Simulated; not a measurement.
# What CsPbBr3 (Pm-3m) distorts into

Aim: this structure of CsPbBr3 (Pm-3m) is to be tested for unstable modes, and one is followed downhill.

Method: DFT PBEsol, scalar-relativistic, plane waves, PAW; PAW set soft_1.

In doubt: the program warns that the response may not be converged on this k-mesh (step 2), which bears on the force constants and all frequencies.

### 1. The starting structure

The structure is cubic, space group Pm-3m (No. 221). Conventional cell: a = 5.871 Å, b = 5.871 Å, c = 5.871 Å, α = 90.00°, β = 90.00°, γ = 90.00°. Nearest to Cs lie 12 Br at 4.15 Å. Nearest to Pb lie 6 Br at 2.94 Å. Br has 2 Pb at 2.94 Å and 4 Cs at 4.15 Å nearest. Farther neighbours and most contacts between anions are not listed.

### 2. Linear response at the zone centre

The cell comes from relaxations at this level that are not shown. The zone centre is the only wavevector solved here; it holds the modes that light can see, as far as symmetry allows. The response to a homogeneous field gives the Born charges and the dielectric tensor, and its change with displacement the Raman tensors.

Input file input.yaml:

```yaml
crystal:
  lattice:
    - [5.8712043682, 0.0, 0.0]
    - [0.0, 5.8712043682, 0.0]
    - [0.0, 0.0, 5.8712043682]
  atoms:
    - { symbol: Cs, position: [0.0, 0.0, 0.0] }
    - { symbol: Pb, position: [0.5, 0.5, 0.5] }
    - { symbol: Br, position: [0.0, 0.5, 0.5] }
    - { symbol: Br, position: [0.5, 0.0, 0.5] }
    - { symbol: Br, position: [0.5, 0.5, 0.0] }
kpoints:
  mp_grid: { grid: [10, 10, 10] }
hamiltonian:
  xc: pbesol
  pseudopotentials: { kind: paw, paw: { folder: soft_1 }, xc_functional: pbe }
scf:
  occupations: { method: fixed }
output:
  eigenvalues: true
phonons:
  method: dfpt
  dielectric: true
  rigid_motions: translations
  raman: true
```

On the command line:

```console
dft run input.yaml --threads 4 --pin off --max-ram 10240MiB --backend cpu --events-out ev --progress --plain --runs-dir out
```

Numbers of over 12 decimals in the logs are rounded to 6 here.

Output:

```text
Engine: dft, aarch64-unknown-linux-gnu
Pseudopotentials: kind: paw
Pseudopotential: Cs, paw, valence charge 9, recommended cutoff 420 eV (normal), soft_1/Cs.paw
Pseudopotential: Pb, paw, valence charge 14, recommended cutoff 420 eV (normal), soft_1/Pb.paw
Pseudopotential: Br, paw, valence charge 7, recommended cutoff 420 eV (normal), soft_1/Br.paw
Functional definition: PBEsol
  exchange = pbesol_x
  correlation = pbesol_c
Crystal: 5 atoms, lattice volume = 202.387 Å³
Basis set: ecut = 420 eV, 3911 PW (Γ), exchange–correlation on 80×80×80 points (8 copies of the dense FFT grid, shifted against one another)
Bands: 27, of which v1, the nominal top of the filled ones, is band 22 counted from 1 (21 counted from 0)
Symmetry: 48 space group operations
k-points: 312 of 1000 (irreducible under 2 space group operations, time reversal used)
Non-local potential: Cs, projectors of the file, l = 0: 3, l = 1: 2, l = 2: 2, l = 3: 2
Non-local potential: Pb, projectors of the file, l = 0: 2, l = 1: 2, l = 2: 2, l = 3: 1
Non-local potential: Br, projectors of the file, l = 0: 2, l = 1: 2, l = 2: 2
PAW form: soft (Blöchl's): semilocal exchange-correlation on the pseudo side does not see the compensation charge
PAW frozen core: Cs, regenerated for the run's functional, and the local potential with it (the file was generated under x = pbe(κ = 0.804, μ = 0.219515), c = pbe(β = 0.066725))
PAW frozen core: Pb, regenerated for the run's functional, and the local potential with it (the file was generated under x = pbe(κ = 0.804, μ = 0.219515), c = pbe(β = 0.066725))
PAW frozen core: Br, regenerated for the run's functional, and the local potential with it (the file was generated under x = pbe(κ = 0.804, μ = 0.219515), c = pbe(β = 0.066725))
PAW one-centre angular grid: Cs, 194 points (default); XC on 64 Gauss nodes
PAW one-centre angular grid: Pb, 590 points (default); XC on 64 Gauss nodes
PAW one-centre angular grid: Br, 110 points (default); XC on 64 Gauss nodes
Initial density: superposition of atomic densities (chi_scale 0.1, normalization cell, long waves kept (reshape's long-wave potential 0.00 eV rms))
Initial wavefunctions: pseudopotential atomic-orbital guess
Functional: x = pbesol(κ = 0.804, μ = 0.123457), c = pbesol(β = 0.046)
SCF iter   1: F=—  HF=-25559.908243 eV  |F-HF|=—  |Δ(HF+E_count)|=         —  Δρ=1.95e-2  dr2=2.01e0  ethr=3.10e-3  ⟨swp⟩=4.9  Hψ=35445  notcnv=0  defer=512
preconditioner: auto → Resta (q_TF=auto, 2.116 Å⁻¹)  ε∞=2.9  [insulator: Δε(μ)=1.313 eV  Ē_g=12.212 eV  n_scr=26 (ndim 8)  ℏωp=16.9 eV  f_vac=0.010  ε∞_Penn≈2.9]
SCF iter   2: F=—  HF=-25559.205523 eV  |F-HF|=—  |Δ(HF+E_count)|=   7.03e-1  Δρ=9.89e-3  dr2=6.78e-1  ethr=3.10e-3  ⟨swp⟩=2.7  Hψ=12465  notcnv=0  defer=625
SCF iter   3: F=—  HF=-25558.873433 eV  |F-HF|=—  |Δ(HF+E_count)|=   3.32e-1  Δρ=2.56e-3  dr2=2.05e-2  ethr=1.54e-3  ⟨swp⟩=3.8  Hψ=20793  notcnv=0  defer=806
SCF iter   4: F=—  HF=-25558.870391 eV  |F-HF|=—  |Δ(HF+E_count)|=   3.04e-3  Δρ=8.13e-4  dr2=2.07e-3  ethr=4.65e-5  ⟨swp⟩=2.6  Hψ=15023  notcnv=0  defer=923
SCF iter   5: F=—  HF=-25558.870769 eV  |F-HF|=—  |Δ(HF+E_count)|=   3.79e-4  Δρ=1.72e-4  dr2=5.98e-5  ethr=4.71e-6  ⟨swp⟩=2.6  Hψ=14050  notcnv=0  defer=930
SCF iter   6: F=—  HF=-25558.870865 eV  |F-HF|=—  |Δ(HF+E_count)|=   9.55e-5  Δρ=3.46e-5  dr2=2.74e-6  ethr=1.36e-7  ⟨swp⟩=2.1  Hψ=14351  notcnv=0  defer=923
SCF iter   7: F=—  HF=-25558.870870 eV  |F-HF|=—  |Δ(HF+E_count)|=   5.48e-6  Δρ=7.75e-6  dr2=1.81e-7  ethr=6.23e-9  ⟨swp⟩=2.0  Hψ=15200  notcnv=0  defer=800
SCF iter   8: F=—  HF=-25558.870871 eV  |F-HF|=—  |Δ(HF+E_count)|=   2.19e-7  Δρ=2.15e-6  dr2=1.38e-8  ethr=4.10e-10  ⟨swp⟩=2.0  Hψ=14664  notcnv=0  defer=800
SCF iter   9: F=—  HF=-25558.870871 eV  |F-HF|=—  |Δ(HF+E_count)|=   3.10e-8  Δρ=3.78e-7  dr2=5.75e-10  ethr=3.13e-11  ⟨swp⟩=2.0  Hψ=14664  notcnv=0  defer=800
SCF iter  10: F=-25558.870871 eV  HF=-25558.870871 eV  |F-HF|=6.91e-11  |Δ(HF+E_count)|=   2.65e-9  Δρ=8.85e-8  dr2=2.03e-11  ethr=1.00e-12  ⟨swp⟩=15.8  Hψ=65182  notcnv=0
SCF 1 converged in 10 iterations: F = -25558.870871 eV  dr2 = 2.03e-11
  greatest PAW one-centre occupation: 0.982 electrons in one spin orbital (limit 2), on the Pb atom at site 1 (counted from 0), in its partial waves of l = 2
DFPT response loops at Γ: preconditioner auto → Resta (q_TF=auto, 2.116 Å⁻¹)  ε∞=6.5 (no band partly filled); β = 1.00, the filter's whole step (`scf.mixing.beta` (0.50) is not read by the response loops at its default; to damp them type it under 1.00, their step now; it binds the ground state too); Broyden in place of MSR1
── the response to a field inside a basis, on 12×12×12 k-points: an SCF that follows is theirs, and a resumed run solves both again ──
Bands: 23, of which v1, the nominal top of the filled ones, is band 22 counted from 1 (21 counted from 0)
k-points: 56
Initial density: handed on by an earlier stage of this run
Initial wavefunctions: pseudopotential atomic-orbital guess (no wavefunctions were taken with the density)
Eigensolver: Dense (56 Hₖ)
SCF iter   1: F=—  HF=-25558.859299 eV  |F-HF|=—  |Δ(HF+E_count)|=         —  Δρ=4.99e-5  dr2=1.37e-6  ethr=1.00e-1
preconditioner: auto → Resta (q_TF=auto, 2.116 Å⁻¹)  ε∞=3.2  [insulator: Δε(μ)=1.547 eV  Ē_g=11.350 eV  n_scr=26 (ndim 8)  ℏωp=16.9 eV  f_vac=0.043  ε∞_Penn≈3.2]
SCF iter   2: F=—  HF=-25558.859301 eV  |F-HF|=—  |Δ(HF+E_count)|=   2.69e-6  Δρ=2.70e-5  dr2=4.35e-7  ethr=3.11e-9
SCF iter   3: F=—  HF=-25558.859302 eV  |F-HF|=—  |Δ(HF+E_count)|=   1.19e-6  Δρ=1.70e-6  dr2=7.38e-9  ethr=9.90e-10
SCF iter   4: F=—  HF=-25558.859302 eV  |F-HF|=—  |Δ(HF+E_count)|=   9.28e-9  Δρ=4.78e-7  dr2=6.23e-10  ethr=1.68e-11
SCF iter   5: F=-25558.859302 eV  HF=-25558.859302 eV  |F-HF|=1.09e-11  |Δ(HF+E_count)|=  8.62e-10  Δρ=6.52e-8  dr2=2.45e-11  ethr=1.42e-12
SCF 1 converged in 5 iterations: F = -25558.859302 eV  dr2 = 2.45e-11
DFPT response loops at Γ: preconditioner auto → Resta (q_TF=auto, 2.116 Å⁻¹)  ε∞=6.2 (no band partly filled); β = 1.00, the filter's whole step (`scf.mixing.beta` (0.50) is not read by the response loops at its default; to damp them type it under 1.00, their step now; it binds the ground state too); Broyden in place of MSR1
DFPT response loops at Γ: mixed as the last ones told, above
WARN: field response: ε∞ stands inside a basis, on 12×12×12 points; the force constants stand on the 10×10×10 k-mesh, whose period is 13.53 times the interband length at k = (-0.5000, -0.5000, -0.5000), direct gap 1.439 eV, under 14: take them and everything formed from them as unconverged, and compare with a denser kpoints.mp_grid
SCF converged after 10 iterations
Free energy (F): -25558.870871 eV
Harris-Foulkes:  -25558.870871 eV  (|F-HF|=6.91e-11)
Internal energy: -25558.870871 eV  (E = F + TS)
E sigma→0 (E₀):  -25558.870871 eV
Fermi energy:    3.753033 eV
--- Per-component energies (eV) ---
  E_band       = -242.688835
  E_kinetic    = 830.644218
  E_local      = -2558.395975  (includes V_loc(G=0)·N_el)
  E_nonlocal   = 486.896702
  E_hartree    = 945.802685
  E_xc         = -967.930989
  E_vxc        = -603.550857  (∫ρ·V_xc dr)
  E_paw        = -22024.091184  (= ΣΔE_a)
  E_vpaw       = -289.888248  (= ΣTr[D̂ρ^β])
  E_aug_tail   = -0.000014  (compensation charges beyond the density's cutoff)
  E_ewald      = -2272.279461
  E_core_change = 0.483147  (= ΣΔE_core)
  E_smearing   = -0.000000  (= −TS)
  E_closure    = 0.000000  (closes the sum)
  Σ components = -25558.870871   (vs F -25558.870871, Δ=0.00e0)
--- Band table (eV; the first three rows and the last of 312) ---
  k-point 0: bands = [... 18 lower, 1.5854, 1.7051, 1.7051, 1.7051, 6.6357, 7.7784, 7.7784, 8.5206, ... 1 higher]
  k-point 1: bands = [... 18 lower, 1.5734, 1.6924, 1.6924, 1.6954, 6.7383, 7.8399, 7.8582, 8.5545, ... 1 higher]
  k-point 2: bands = [... 18 lower, 1.5394, 1.6618, 1.6618, 1.6957, 7.0237, 8.0093, 8.0806, 8.5247, ... 1 higher]
  k-point 311: bands = [... 18 lower, 2.0811, 2.0811, 2.0811, 3.7530, 5.1924, 5.1924, 5.1924, 8.1483, ... 1 higher]
--- Phonons (Γ-DFPT): 4 representative perturbations + reference, on 312 of 1000 k-points (Σ response iterations 12) ---
  k mesh reduced under 2 symmetry operations, with k and −k counted as one. Each operation leaves every solved perturbation unchanged. A smaller set is not considered because the run solves the response to a homogeneous field
  ASR residual: 7.031e-5 → 0.000e0 eV/Å²; symmetrization residual: 6.829e-5 eV/Å²
  ASR residual per site (eV/Å²): 7.03e-5 6.17e-5 1.98e-5 1.98e-5 1.98e-5
  Γ frequencies (cm⁻¹): -17.28 -17.28 -17.28 0.00 0.00 0.00 13.43 13.43 13.43 37.46 37.46 37.46 100.07 100.07 100.07
  ε∞ (high-frequency dielectric tensor):
        4.900930     0.000000    -0.000000
        0.000000     4.900930     0.000000
       -0.000000     0.000000     4.900930
  softest optical mode at Γ: -17.28 cm⁻¹; the repairs (sum rule, projections) moved no ω² at Γ by more than (1.91 cm⁻¹)²
  Born effective charges Z* (e; rows j = field, columns β = displacement):
    site 0:
         1.34186   -0.00000    0.00000
        -0.00000    1.34186    0.00000
         0.00000    0.00000    1.34186
    site 1:
         4.31540    0.00000   -0.00000
        -0.00000    4.31540    0.00000
        -0.00000    0.00000    4.31540
    site 2:
        -4.20124   -0.00000   -0.00000
        -0.00000   -0.72801   -0.00000
         0.00000    0.00000   -0.72801
    site 3:
        -0.72801   -0.00000    0.00000
        -0.00000   -4.20124    0.00000
         0.00000    0.00000   -0.72801
    site 4:
        -0.72801   -0.00000    0.00000
         0.00000   -0.72801    0.00000
         0.00000    0.00000   -4.20124
  Z* charge neutrality: 1.753e-3 e pre-enforcement
  solved inside a basis spanned on kpoints, on 12×12×12 k-points transformed towards the longest dipole: ε∞ is read to err by 2.1e-2, Z* by 4.3e-2 e (field_mesh: kpoints solves on kpoints); Z* is corrected for what the basis lacks
  Raman tensors (in the event stream and the table raman_tensors.tsv): an entry may err by 2.3e-2 Å², one of the second-order susceptibility by 1.7e-18 pm/V (basis, points and sum rule); their sum over the sites missed zero by 2.834e-19 Å² ahead of its enforcement
  optical modes at Γ without the LO–TO term, one row a degenerate level:
      ω (cm⁻¹)  modes    IR ((D/Å)²/amu)  static Raman (Å⁴/amu)  depolarisation
        -17.28      3             2.0645                 0.0000               —
         13.43      3             0.0000                 0.0000               —
         37.46      3             0.6981                 0.0000               —
        100.07      3            20.6026                 0.0000               —
  optical modes at Γ + LO–TO along q̂ = [1.0000, 0.0000, 0.0000]:
      ω (cm⁻¹)  modes    IR ((D/Å)²/amu)  static Raman (Å⁴/amu)  depolarisation
        -17.28      2             1.3763                 0.0000               —
         13.43      3             0.0000                 0.0000               —
         14.41      1             0.0740                 0.0000               —
         37.46      2             0.4654                 0.0000               —
         40.65      1             0.0537                 0.0000               —
        100.07      2            13.7351                 0.0000               —
        161.27      1             7.6606                 0.0000               —
  optical modes at Γ + LO–TO along q̂ = [0.0000, 1.0000, 0.0000]:
      ω (cm⁻¹)  modes    IR ((D/Å)²/amu)  static Raman (Å⁴/amu)  depolarisation
        -17.28      2             1.3763                 0.0000               —
         13.43      3             0.0000                 0.0000               —
         14.41      1             0.0740                 0.0000               —
         37.46      2             0.4654                 0.0000               —
         40.65      1             0.0537                 0.0000               —
        100.07      2            13.7351                 0.0000               —
        161.27      1             7.6606                 0.0000               —
  optical modes at Γ + LO–TO along q̂ = [0.0000, 0.0000, 1.0000]:
      ω (cm⁻¹)  modes    IR ((D/Å)²/amu)  static Raman (Å⁴/amu)  depolarisation
        -17.28      2             1.3763                 0.0000               —
         13.43      3             0.0000                 0.0000               —
         14.41      1             0.0740                 0.0000               —
         37.46      2             0.4654                 0.0000               —
         40.65      1             0.0537                 0.0000               —
        100.07      2            13.7351                 0.0000               —
        161.27      1             7.6606                 0.0000               —
```

It took 11 min on 4 threads of Arm Neoverse V1, shared host; peak memory 6.6 GiB.

Reading the cycles: dr2 is the Hartree energy of the density residual (eV), the measure of convergence; HF is the Harris–Foulkes estimate of the energy, which meets the free energy F at convergence.

This step gave:

```yaml
gap_on_the_k_mesh: 1.439 eV
volume_per_atom: 40.48 Å³
sum_rule_residual_before_enforcement: 7.03e-5 eV/Å²
miss_of_the_charge_sum_rule: 0.001753 e
estimated_error_of_the_dielectric_tensor: 0.02121
estimated_error_of_the_born_charges: 0.04252 e
point_group: m-3m
highest_optical_mode_at_the_zone_centre_no_lo_to_term: 100.1 cm⁻¹
lowest_optical_zone_centre_mode: -17.28 cm⁻¹
mean_high_frequency_dielectric_constant: 4.901
largest_born_charge_third_of_the_trace: 4.315 e
top_of_the_zone_centre_spectrum_with_the_field: 161.3 cm⁻¹
```

Without the LO-TO term. Patterns of degenerate modes are one choice out of their space. The modes at Γ (shares of kinetic energy by element, %) (negative means imaginary):

| mode | frequency (cm⁻¹) | symmetry | Cs % | Pb % | Br % |
| --- | --- | --- | --- | --- | --- |
| 1 | -17.3 | T1u | 66 | 1 | 33 |
| 2 | -17.3 | T1u | 66 | 1 | 33 |
| 3 | -17.3 | T1u | 66 | 1 | 33 |
| 4 | 0.0 | acoustic | 23 | 36 | 41 |
| 5 | 0.0 | acoustic | 23 | 36 | 41 |
| 6 | 0.0 | acoustic | 23 | 36 | 41 |
| 7 | 13.4 | T2u | 0 | 0 | 100 |
| 8 | 13.4 | T2u | 0 | 0 | 100 |
| 9 | 13.4 | T2u | 0 | 0 | 100 |
| 10 | 37.5 | T1u | 11 | 42 | 47 |
| 11 | 37.5 | T1u | 11 | 42 | 47 |
| 12 | 37.5 | T1u | 11 | 42 | 47 |
| 13 | 100.1 | T1u | 0 | 21 | 79 |
| 14 | 100.1 | T1u | 0 | 21 | 79 |
| 15 | 100.1 | T1u | 0 | 21 | 79 |

Displacements in mode 3 (-17.3 cm⁻¹), the largest set to 1:
```
Cs1 -0.43 -0.35  1.00
Pb2  0.04  0.03 -0.10
Br3  0.06  0.22 -0.63
Br4  0.27  0.05 -0.63
Br5  0.27  0.22 -0.14
```

Displacements in mode 12 (37.5 cm⁻¹), the largest set to 1:
```
Cs1  0.00 -0.57 -0.42
Pb2  0.01  0.90  0.66
Br3  0.00 -1.00 -0.73
Br4 -0.01  0.61 -0.73
Br5 -0.01 -1.00  0.45
```

Before it was imposed, the acoustic sum rule was missed by 7.0e-5 eV/Å² and the charge sum rule by 0.0018 e. Small misses are needed for a sound result but don't prove that mesh and cutoff are converged. The lowest optical mode is imaginary, 17.3i cm⁻¹, so the energy falls along it.

The log warns of the k mesh: “the force constants stand on the 10×10×10 k-mesh, whose period is 13.53 times the interband length at k = (-0.5000, -0.5000, -0.5000), direct gap 1.439 eV, under 14: take them and everything formed from them as unconverged”.

### 3. The mode frozen in, largest atomic shift 0 Å

The mode followed lies at Γ with frequency 17.3i cm⁻¹ and is 3-fold degenerate, the softest among the wavevectors solved. At small amplitude the distorted cell has space group no. 99 by a symmetry search on the positions. The undistorted cell that holds it gives the zero of energy on the same k mesh.

input.yaml, as its differences from that of step 2:

```diff
@@ -17,9 +17,6 @@
 scf:
-  occupations: { method: fixed }
+  occupations: { method: gaussian, width: 0.02 }
 output:
+  forces: true
+  stress: true
   eigenvalues: true
-phonons:
-  method: dfpt
-  dielectric: true
-  rigid_motions: translations
-  raman: true
```

Output:

```text
[...]
Crystal: 5 atoms, lattice volume = 202.387 Å³
Basis set: ecut = 420 eV, 3911 PW (Γ), exchange–correlation on 80×80×80 points (8 copies of the dense FFT grid, shifted against one another)
Bands: 27, of which v1, the nominal top of the filled ones, is band 22 counted from 1 (21 counted from 0)
Symmetry: 48 space group operations
[...]
k-points: 56 of 1000
[...]
k-point 0: bands = [... 18 lower, 1.5854, 1.7051, 1.7051, 1.7051, 6.6356, 7.7782, 7.7782, 8.5206, ... 1 higher]
  k-point 1: bands = [... 18 lower, 1.5733, 1.6924, 1.6924, 1.6954, 6.7382, 7.8397, 7.8580, 8.5544, ... 1 higher]
  k-point 2: bands = [... 18 lower, 1.5393, 1.6617, 1.6617, 1.6957, 7.0236, 8.0091, 8.0803, 8.5247, ... 1 higher]
  k-point 55: bands = [... 18 lower, 2.0811, 2.0811, 2.0811, 3.7530, 5.1923, 5.1923, 5.1923, 8.1482, ... 1 higher]
[key lines of the parts left out:]
SCF converged after 8 iterations
Free energy (F): -25558.870871 eV
Fermi energy:    4.472523 eV
P = ⅓ Tr σ = -0.0080 GPa (-0.080 kbar)
```

Run time: 5.7 s. Hardware: 4 threads; peak memory 0.62 GiB.

This step gave:

| Property | Result |
| --- | --- |
| pressure | -0.007990 GPa |
| energy from the undistorted cell | 0 meV/atom |

At this level the gap is 1.44 eV on the k-mesh of the self-consistent run, which can miss the band edges.

### 4. The mode frozen in, largest atomic shift 0.22 Å

The atoms are moved along the unstable eigenvector, the largest shift by 0.22 Å, with the cell fixed.

input.yaml, the sections that differ from step 3:

```yaml
crystal:
  lattice:
    - [5.8712043682, 0.0, 0.0]
    - [0.0, 5.8712043682, 0.0]
    - [0.0, 0.0, 5.8712043682]
  atoms:
    - { symbol: Cs, position: [0.0, -0.0374710172, 0.0] }
    - { symbol: Pb, position: [0.5, 0.5036857476, 0.5] }
    - { symbol: Br, position: [0.0, 0.5236753973, 0.5] }
    - { symbol: Br, position: [0.5, 0.0054177223, 0.5] }
    - { symbol: Br, position: [0.5, 0.5236753973, 0.0] }
# kpoints, hamiltonian, scf, output: as in step 3
```

Output:

```text
[...]
Crystal: 5 atoms, lattice volume = 202.387 Å³
Basis set: ecut = 420 eV, 3911 PW (Γ), exchange–correlation on 80×80×80 points (8 copies of the dense FFT grid, shifted against one another)
Bands: 27, of which v1, the nominal top of the filled ones, is band 22 counted from 1 (21 counted from 0)
Symmetry: 8 space group operations
[...]
k-point 0: bands = [... 18 lower, 1.5645, 1.6900, 1.7032, 1.7032, 6.6580, 7.8322, 7.8496, 8.4957, ... 1 higher]
  k-point 1: bands = [... 18 lower, 1.5607, 1.6661, 1.6925, 1.7090, 6.7594, 7.8764, 7.9196, 8.5543, ... 1 higher]
  k-point 2: bands = [... 18 lower, 1.5454, 1.6388, 1.6665, 1.7148, 7.0404, 7.9805, 8.1323, 8.4350, ... 1 higher]
  k-point 125: bands = [... 18 lower, 2.0395, 2.0730, 2.0730, 3.6814, 5.1854, 5.1854, 5.2401, 8.1599, ... 1 higher]
[key lines of the parts left out:]
SCF converged after 8 iterations
Free energy (F): -25558.874299 eV
Fermi energy:    4.433288 eV
P = ⅓ Tr σ = 0.0672 GPa (0.672 kbar)
```

Elapsed: 20 s, on 4 threads; peak memory 0.81 GiB.

Numbers from this step:

```
pressure                         : 0.06719 GPa
gap on the k-mesh                : 1.504 eV
energy from the undistorted cell : -0.686 meV/atom
```

The energy, extrapolated to zero smearing, is -0.69 meV/atom against the undistorted cell.

The run ends at a pressure of 0.07 GPa, with forces up to 0.011 eV/Å.

[end of part 1 of 3]

[Logs are printed without paths, hosts, clocks, repeated set-up lines and the standing remarks that a program may print on its own settings, such as how far it seeks lower states.]

[Hosts, paths, dates, database ids (printed as entryN), source tags and the programs' standing remarks are cut or masked in the printed files.]
